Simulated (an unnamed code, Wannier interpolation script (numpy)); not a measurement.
**FeCo: cost and accuracy of the Hall conductivities**

Aim: repeat the whole chain for FeCo with tighter settings, and see what each step buys.

Calculated with the unnamed code; PBE, plane waves, spinors with spin–orbit coupling; Wannier interpolation.

## Step 1: The starting structure

The structure is cubic, space group Pm-3m (No. 221). Conventional cell: a = 2.857 Å, b = 2.857 Å, c = 2.857 Å, α = 90.00°, β = 90.00°, γ = 90.00°. Nearest to Fe lie 8 Co at 2.47 Å. Co has 8 Fe at 2.47 Å nearest. Farther neighbours are not listed.

The cell is taken from the Crystallography Open Database. 

## Step 2: SCF on spinors, the unnamed code

Anomalous and spin Hall currents need spin–orbit coupling here, so the states are spinors from the start. The run fixes the density and the energy scale for the windows of the Wannier step. With the coupling on, the direction of the moments lowers the symmetry and decides which components may be finite. A path through the zone is solved too, as a test for the model.

Starting order: parallel moments, majority spin along (0.00, 0.00, 1.00).

input.yaml

```yaml
crystal:
  lattice:
    - [2.857, 0.0, 0.0]
    - [0.0, 2.857, 0.0]
    - [0.0, 0.0, 2.857]
  atoms:
    - { symbol: Fe, position: [0.5, 0.5, 0.5], spin: 2.8, spin_axis: [0.0, 0.0, 1.0] }
    - { symbol: Co, position: [0.0, 0.0, 0.0], spin: 2.0, spin_axis: [0.0, 0.0, 1.0] }
kpoints:
  mp_grid: { grid: [6, 6, 6] }
  band_path:
    path:
      - [0.0, 0.0, 0.0]
      - [0.0, 0.5, 0.0]
      - [0.5, 0.5, 0.0]
      - [0.0, 0.0, 0.0]
      - [0.5, 0.5, 0.5]
      - [0.0, 0.5, 0.0]
    npoints: 15
scf:
  occupations: { method: fermi_dirac, width: 0.05 }
  n_extra_bands: 21
  max_iter: 120
hamiltonian:
  xc: pbe
  pseudopotentials: { kind: nc_fr }
magnetization:
  noncollinear: true
  spin_orbit: true
basis:
  ecutwfc: 910.0
output:
  write_bands: true
  eigenvalues: true
checkpoint:
  write: ck
```

On the command line:

```
$ dft run input.yaml --threads 2 --pin off --max-ram 5120MiB --backend cpu --events-out ev --progress --plain --runs-dir out
```

Numbers of over 12 decimals in the logs are rounded to 6 here.

What it wrote:

```text
Warning: basis.ecutwfc = 910 eV is below the records' recommended 1306.14654 eV, and the density's cutoff is lower with it unless basis.ecutrho_ratio is high enough to keep the records' density cutoff: compare with a run at a higher cutoff
scf.n_extra_bands = 21 over 33 filled bands (N_el = 33.0): the run solves 54 bands
Engine: dft, aarch64-unknown-linux-gnu
Pseudopotentials: kind: nc_fr
[...]
k-point 0: bands = [... 29 lower, 17.2410, 17.2507, 17.2895, 17.3185, 19.2812, 19.2821, 19.8714, 19.9100, ... 17 higher]
  k-point 1: bands = [... 29 lower, 17.0881, 17.1830, 17.2500, 17.3865, 18.9798, 19.3575, 19.3714, 19.4468, ... 17 higher]
  k-point 2: bands = [... 29 lower, 16.6913, 17.1803, 17.2473, 17.7436, 18.1881, 18.4934, 18.5649, 19.3838, ... 17 higher]
  k-point 39: bands = [... 29 lower, 16.2782, 16.2909, 16.2929, 19.0068, 19.0068, 19.9691, 19.9695, 25.7366, ... 17 higher]
[key lines of the parts left out:]
SCF converged after 18 iterations
Magnetization: |M| = 4.7850 μB,  M = (-0.0000, -0.0000, +4.7850) μB
Free energy (F): -7572.673849 eV
Fermi energy:    18.241463 eV
```

Elapsed: 53 s, on 2 threads of Arm Neoverse V1, shared host; peak memory 0.49 GiB; 1.7 min of CPU time.

Read from the output:

```yaml
fermi_energy: 18.24 eV
magnetization: 4.785 μB
```

The run ends ferromagnetic, in the typed pattern.

The cutoff lies under the one recommended for these potentials, to save time; total energies need not be converged at it.

## Step 3: Overlaps and projections

Hall sums need up to millions of k-points, far too many to solve directly. Wannier functions carry the Hamiltonian from a coarse mesh to any point. States in the frozen window are kept exactly on the mesh, and the wide outer window gives the s and p orbitals states to project on.

Trial orbitals: Fe 4s, Fe 4p, Fe 3d, Co 4s, Co 4p and Co 3d (36 spinor functions). The windows are counted from the Fermi energy of the run before: outer to 48.0 eV above it, frozen to 2.0 eV.

input.yaml, the sections that differ from step 2:

```yaml
kpoints:
  mp_grid: { grid: [6, 6, 6] }
checkpoint:
  read: ck
  post_process_only: true
output:
  wannier:
    kmesh: [4, 4, 4]
    projections:
      - { species: Fe, l: s, shell: 4 }
      - { species: Fe, l: p, shell: 4 }
      - { species: Fe, l: d, shell: 3 }
      - { species: Co, l: s, shell: 4 }
      - { species: Co, l: p, shell: 4 }
      - { species: Co, l: d, shell: 3 }
    seedname: w
    disentanglement:
      window: [9.13, 66.24]
      frozen_window: [9.13, 20.24]
      conv_tol: 1.0e-07
      mix: 0.5
    minimise: true
    conv_tol: 1.0e-05
    max_iter: 1500
    write_tb: true
    ahc: { kmesh: [16, 16, 16], sigma_tolerance_s_per_cm: 50.0 }
# crystal, scf, hamiltonian, magnetization, basis: as in step 2
```

What it wrote:

```text
[...]
Fe: the file doesn't list 4p, so it is added from the neutral free atom
Co: the file doesn't list 4p, so it is added from the neutral free atom
[...]
Crystal: 2 atoms, lattice volume = 23.320 Å³
Basis set: ecut = 910 eV, 1419 PW (Γ)
Bands: 54, of which v1, the nominal top of the filled ones, is band 33 counted from 1 (32 counted from 0)
Symmetry: 8 space group operations + 8 with time reversal
[...]
k-point 2: bands = [... 29 lower, 16.6913, 17.1803, 17.2473, 17.7436, 18.1881, 18.4934, 18.5649, 19.3838, ... 17 higher]
  k-point 39: bands = [... 29 lower, 16.2782, 16.2909, 16.2929, 19.0068, 19.0068, 19.9691, 19.9695, 25.7366, ... 17 higher]
Wannier search: line search 1 of at most 1500: gauge-dependent spread (as the search counts it) 12.1572811 Å², largest recent change 4.5e0 Å² and fall left 3.1e-2 Å² against conv_tol 1.0e-5 Å², 0 stops escaped
[key lines of the parts left out:]
Magnetization: |M| = 4.7850 μB,  M = (-0.0000, +0.0000, +4.7850) μB
Free energy (F): -7572.673849 eV
Fermi energy:    18.241463 eV
```

Run time: 2.2 min. Hardware: 2 threads; peak memory 0.74 GiB.

This step gave:

| Item | Value |
| --- | --- |
| gauge-invariant spread | 19.59 Å² |
| total spread | 24.32 Å² |
| line searches of the spread | 34 |
| subspace iterations | 60 |
| mean miss of frozen states between mesh points | 0.005644 eV |

The run warns that some states missed the solver's threshold; the test on the path below shows whether that reached the model.

## Step 4: Interpolation on dense meshes

The Berry curvature peaks sharply where spin–orbit coupling splits states near the Fermi energy, so the sum is repeated on finer meshes, and a temperature smooths the occupation step.

A script picks the subspace from the projections, lowers the spread by a short descent, and takes spin and orbital operators from the orthonormalised projections. Pairs of states closer than 0.02 eV are damped in the spin and orbital sums (the key broadening serves the optics alone). Meshes are rounded to multiples of the Wannier mesh, and the results are averaged over the point group, which imposes its zeros and equalities. The tops of the windows are set anew from the energies on the Wannier mesh. The key l_leaves_out drops the listed p shells from the orbital operator. Vectors are given as (σ_yz, σ_zx, σ_xy). The axis is that of the majority spin, which the programs print as a positive magnetization (up less down electrons); the magnetic moment of electrons points against their spin, so papers that count along it give the other sign.

berry.in

```
seed = w
model = projections
fermi_energy = 18.24146
temperature = 100
threads = 2
electrons = 17
moments = -0.000 -0.000 2.864  -0.000 -0.000 1.872
meshes = 16 16 16  36 36 36  56 56 56
reduce_mesh = true
outer_window = 9.13 66.18
frozen_window = 9.13 20.24
subspace_iterations = 15
spread_steps = 150
start = atomic
l_leaves_out = 2 5  # p shells of the metals
broadening = 0.05
plane = -0.5 -0.0 -0.5  1 0 0  0 0 1
plane_points = 61
node_window = 0.2
node_mesh = 14
tight_binding_limit = true
bands_file = bands.tsv
path = 0 0 0  0 0.5 0  0.5 0.5 0  0 0 0  0.5 0.5 0.5  0 0.5 0
check_window = 1.5
```

On the command line:

```
$ python berry.py berry.in
```

What it wrote:

```text
Wannier interpolation of Berry-phase quantities

 bands 91, functions 36, k-points 64 (4 4 4), neighbours 6
 states in the outer window: 61 to 74; frozen: 20 to 24
 subspace: Omega_I = 19.5903 A^2 after 15 iterations; least singular value of the projections 7.88e-02; spread descent 29 steps; share on the trial orbitals 0.9877
 total spread 31.6914 A^2
   n      centre (A)                     spread (A^2)
   1    1.4285    1.4285    1.4285     1.2522
   2    1.4285    1.4285    1.4285     1.2541
   3    1.4285    1.4285    1.4285     1.4174
   4    1.4285    1.4285    1.4285     1.4798
   5    1.4285    1.4285    1.4285     1.4237
   6    1.4285    1.4285    1.4285     1.4805
[...]
sums are averaged over 16 operations of the point group (8 with time reversal)
 Fermi level of the model for 17 electrons at 100 K: 18.3816 eV (+140 meV from the typed one)

 bands on the path within 1.5 eV of the Fermi level: miss against the run's own, r.m.s. 21.1 meV, largest 234 meV (1173 levels)
 model ready after 9 s

 anomalous Hall conductivity at the Fermi level (S/cm)
   mesh            T = 0: yz          zx          xy    |  T: yz          zx          xy       seconds   points summed
   16   16   16          0.0         0.0      -160.3  |         0.0         0.0      -156.7       5.7      4096
   36   36   36          0.0         0.0       -65.2  |         0.0         0.0       172.4       6.7      4800
   56   56   56          0.0         0.0      -249.9  |         0.0         0.0       -83.5      25.5     18432
 mesh 16 16 16: spin Hall z:xy x:yz y:zx     -78.0     442.8     351.6; orbital    2118.7    2057.5    2041.2; Nernst   0.000   0.000   0.158
 mesh 36 36 36: spin Hall z:xy x:yz y:zx    -102.4     421.1     439.6; orbital    2110.7    2063.2    2034.3; Nernst   0.000   0.000  -7.540
 mesh 56 56 56: spin Hall z:xy x:yz y:zx     -66.8     510.1     585.5; orbital    2109.5    2059.4    2021.8; Nernst   0.000   0.000  -1.327
 without the off-diagonal position elements, mesh 36 36 36, at T:         0.0         0.0       175.8
 largest part removed by the averaging on the shifted mesh 16 16 16 (noise of model and mesh): ahc 29, shc 171, ohc 40

 at the Fermi level, T = 100 K: states below 16.998, density of states 1.101 /eV a cell
 anomalous Nernst conductivity yz zx xy (A/(m K)):     0.000     0.000    -1.327
 plasma energies xx yy zz (eV):    6.450    6.450    6.291
 spin moment of the model (muB):    0.000    0.000    4.656
 orbital moment about the atoms (muB):   0.0000   0.0000   0.1404
 spin Hall conductivity ((hbar/e) S/cm); rows current, columns field
   x         0.0        0.0        0.0
             0.0        0.0      510.1
             0.0     -585.5        0.0
   y         0.0        0.0     -510.1
             0.0        0.0        0.0
           585.5        0.0        0.0
   z         0.0      -66.8        0.0
            66.8        0.0        0.0
             0.0        0.0        0.0
 orbital (atom-centred) Hall conductivity ((hbar/e) S/cm); rows current, columns field
   x         0.0        0.0        0.0
             0.0        0.0     2059.4
             0.0    -2021.8        0.0
   y         0.0        0.0    -2059.4
             0.0        0.0        0.0
          2021.8        0.0        0.0
   z         0.0     2109.5        0.0
         -2109.5        0.0        0.0
             0.0        0.0        0.0
[...]
curvature map on 61 x 61 points: largest |Omega| x y z (A^2)      304.7        0.0       69.5

 touching points of neighbouring bands within 0.2 eV: 8 found (3 s; the search isn't exhaustive)
    k (fractional)              lower band  E-EF (eV)  Chern number
   0.3793  -0.0111   0.0000       19      -0.026 line or unresolved
  -0.0111   0.3793   0.0000       19      -0.026 line or unresolved
   0.0242  -0.3496   0.0000       19       0.091 line or unresolved
  -0.3496   0.0242   0.0000       19       0.091 line or unresolved
  -0.0233   0.3503   0.0000       19       0.088 line or unresolved
   0.3503  -0.0233   0.0000       19       0.088 line or unresolved
   0.4440   0.0000  -0.0213       20      -0.158       +1
   0.0000   0.4440  -0.0213       20      -0.158       +1

 done after 59 s
```

It took 60 s on 2 threads; peak memory 0.33 GiB.

Counting electrons on the dense mesh moves the Fermi energy by +140 meV from the typed one; the mesh and smearing of the self-consistent run and the miss of the model all enter. All sums of the script use the moved value.

The model follows the run's bands within 1.5 eV of the Fermi energy to 21 meV r.m.s. and 234 meV at worst, inside the 50 and 400 meV that were set as limits.

On the meshes from coarse to fine the Hall conductivity along the spin axis at 100 K reads -157, 172 and -83 S/cm. The last step changes it by about 307 %, so the sum is not converged.

On the meshes from coarse to fine the spin Hall component z:xy at 100 K reads -78, -102 and -67 (hbar/e) S/cm. The last step changes it by about 53 %, so the sum is not converged.

T = 100 K, mesh [56, 56, 56]. The anomalous Hall conductivity, xy by shift of the Fermi energy, zero at the neutral filling:

shift of the Fermi energy (eV), anomalous Hall conductivity, xy (S/cm) and a bar from the least value:
```
    -1.50        684 ##################
    -1.40       -397 #########
    -1.30       -550 ########
    -1.20       -468 #########
    -1.10       -446 #########
    -1.00       -369 ##########
    -0.90       -225 ###########
    -0.80       -145 ###########
    -0.65        -86 ############
    -0.55        -92 ############
    -0.45        -86 ############
    -0.35         18 #############
    -0.25         52 #############
    -0.15        -16 ############
    -0.05       -148 ###########
     0.00        -84 ############
     0.05        -41 ############
     0.15         44 #############
     0.25         31 #############
     0.35         59 #############
     0.45       -364 ##########
     0.55      -1582 
     0.65       -687 #######
     0.80        519 #################
     0.90        694 ##################
     1.00       2225 ##############################
     1.10        745 ##################
     1.20        327 ###############
     1.30        380 ###############
     1.40       -206 ###########
     1.50      -1017 ####
```

T = 100 K, mesh [56, 56, 56]. Table of spin Hall conductivity, z:xy by shift of the Fermi energy, zero at the neutral filling:

```tsv
shift of the Fermi energy (eV)	spin Hall conductivity, z:xy ((hbar/e) S/cm)
-1.50	293
-1.40	284
-1.35	274
-1.25	195
-1.20	168
-1.10	207
-1.00	111
-0.95	41.1
-0.85	-1
-0.75	0.8
-0.70	18.9
-0.60	28.1
-0.55	4.5
-0.45	14.7
-0.35	22.6
-0.30	6.7
-0.20	-60.7
-0.10	-77.5
-0.05	-62
0.00	-66.8
0.05	-69.4
0.10	-41.1
0.20	76.3
0.30	-22.1
0.35	-149
0.45	26.8
0.55	312
0.60	65.7
0.70	146
0.75	189
0.85	336
0.95	416
1.00	380
1.10	164
1.20	17.4
1.25	230
1.35	162
1.40	200
1.50	431
```

## Step 5: Self-consistent run, the unnamed code

The chain is run anew with the cutoff, the self-consistent mesh, the Wannier mesh and the top of the frozen window raised together, so their effects aren't told apart.

Starting order: parallel moments, majority spin along (0.00, 0.00, 1.00).

input.yaml, the sections that differ from step 3:

```yaml
kpoints:
  mp_grid: { grid: [7, 7, 7] }
  band_path:
    path:
      - [0.0, 0.0, 0.0]
      - [0.0, 0.5, 0.0]
      - [0.5, 0.5, 0.0]
      - [0.0, 0.0, 0.0]
      - [0.5, 0.5, 0.5]
      - [0.0, 0.5, 0.0]
    npoints: 15
basis:
  ecutwfc: 1040.0
output:
  write_bands: true
  eigenvalues: true
checkpoint:
  write: ck
# crystal, scf, hamiltonian, magnetization: as in step 3
```

On the command line:

```
$ dft run input.yaml --threads 2 --pin off --max-ram 5120MiB --backend cpu --events-out ev --progress --plain --runs-dir out
```

What it wrote:

```text
[...]
Crystal: 2 atoms, lattice volume = 23.320 Å³
Basis set: ecut = 1040 eV, 1791 PW (Γ)
Bands: 54, of which v1, the nominal top of the filled ones, is band 33 counted from 1 (32 counted from 0)
Symmetry: 8 space group operations + 8 with time reversal
[...]
k-points: 40 of 343 (time reversal used)
[...]
k-point 0: bands = [... 29 lower, 17.2870, 17.3093, 17.3534, 17.3901, 19.2340, 19.2350, 19.9299, 19.9685, ... 17 higher]
  k-point 1: bands = [... 29 lower, 17.2089, 17.2261, 17.2813, 17.3656, 19.0214, 19.3123, 19.5325, 19.6081, ... 17 higher]
  k-point 2: bands = [... 29 lower, 16.9269, 17.1886, 17.2546, 17.6442, 18.4173, 18.7717, 18.8447, 19.4824, ... 17 higher]
  k-point 39: bands = [... 29 lower, 16.3920, 16.4368, 16.4493, 19.0240, 19.0264, 19.9044, 19.9066, 22.7021, ... 17 higher]
[key lines of the parts left out:]
SCF converged after 17 iterations
Magnetization: |M| = 4.5521 μB,  M = (+0.0000, -0.0000, +4.5521) μB
Free energy (F): -7574.040079 eV
Fermi energy:    18.413932 eV
```

Wall time 59 s (2 threads); peak memory 0.56 GiB.

Numbers from this step:

* Fermi energy: 18.41 eV
* magnetization: 4.552 μB

The run ends ferromagnetic, in the typed pattern.

Against the run before, the free energy moves by -683 meV an atom.

## Step 6: The Wannier set

The Wannier step is made anew for this run.

Trial orbitals: Fe 4s, Fe 4p, Fe 3d, Co 4s, Co 4p and Co 3d (36 spinor functions). The windows are counted from the Fermi energy of the run before: outer to 48.0 eV above it, frozen to 3.0 eV.

input.yaml, the sections that differ from step 5:

```yaml
kpoints:
  mp_grid: { grid: [7, 7, 7] }
checkpoint:
  read: ck
  post_process_only: true
output:
  wannier:
    kmesh: [5, 5, 5]
    projections:
      - { species: Fe, l: s, shell: 4 }
      - { species: Fe, l: p, shell: 4 }
      - { species: Fe, l: d, shell: 3 }
      - { species: Co, l: s, shell: 4 }
      - { species: Co, l: p, shell: 4 }
      - { species: Co, l: d, shell: 3 }
    seedname: w
    disentanglement:
      window: [9.17, 66.41]
      frozen_window: [9.17, 21.41]
      conv_tol: 1.0e-07
      mix: 1.0
    minimise: true
    conv_tol: 1.0e-05
    max_iter: 1500
    write_tb: true
    ahc: { kmesh: [15, 15, 15], sigma_tolerance_s_per_cm: 10.0 }
# crystal, scf, hamiltonian, magnetization, basis: as in step 5
```

What it wrote:

```text
[...]
Fe: the file doesn't list 4p, so it is added from the neutral free atom
Co: the file doesn't list 4p, so it is added from the neutral free atom
[...]
Crystal: 2 atoms, lattice volume = 23.320 Å³
Basis set: ecut = 1040 eV, 1791 PW (Γ)
Bands: 54, of which v1, the nominal top of the filled ones, is band 33 counted from 1 (32 counted from 0)
Symmetry: 8 space group operations + 8 with time reversal
[...]
k-point 0: bands = [... 29 lower, 17.2870, 17.3093, 17.3534, 17.3901, 19.2340, 19.2350, 19.9299, 19.9685, ... 17 higher]
  k-point 1: bands = [... 29 lower, 17.2089, 17.2261, 17.2813, 17.3656, 19.0214, 19.3123, 19.5325, 19.6081, ... 17 higher]
  k-point 2: bands = [... 29 lower, 16.9269, 17.1886, 17.2546, 17.6442, 18.4173, 18.7717, 18.8447, 19.4824, ... 17 higher]
  k-point 39: bands = [... 29 lower, 16.3920, 16.4368, 16.4493, 19.0240, 19.0264, 19.9044, 19.9066, 22.7021, ... 17 higher]
[...]
[key lines of the parts left out:]
Magnetization: |M| = 4.5521 μB,  M = (-0.0000, -0.0000, +4.5521) μB
Free energy (F): -7574.040079 eV
Fermi energy:    18.413932 eV
```

Elapsed: 3.5 min, on 2 threads; peak memory 1.4 GiB.

Read from the output:

- gauge-invariant spread: 20.05 Å²
- total spread: 24.80 Å²
- line searches of the spread: 30
- subspace iterations: 45
- mean miss of frozen states between mesh points: 0.004687 eV

The run warns that some states missed the solver's threshold; the test on the path below shows whether that reached the model.

[end of part 1 of 2]

[Logs and program files are shortened in this print: banners, set-up blocks, solver, clock and traceback lines can be left out without a mark of their own.]

[Logs are printed without paths, hosts, clocks, repeated set-up lines and the standing remarks that a program may print on its own settings, such as how far it seeks lower states.]

[Hosts, paths, dates, database ids (printed as entryN), source tags and the programs' standing remarks are cut or masked in the printed files.]

[Where a cell is said to come from a database of computed structures, the database is the Materials Project.]

[Lattice constants of own cells that a recipe calls measured were typed without a cited source.]
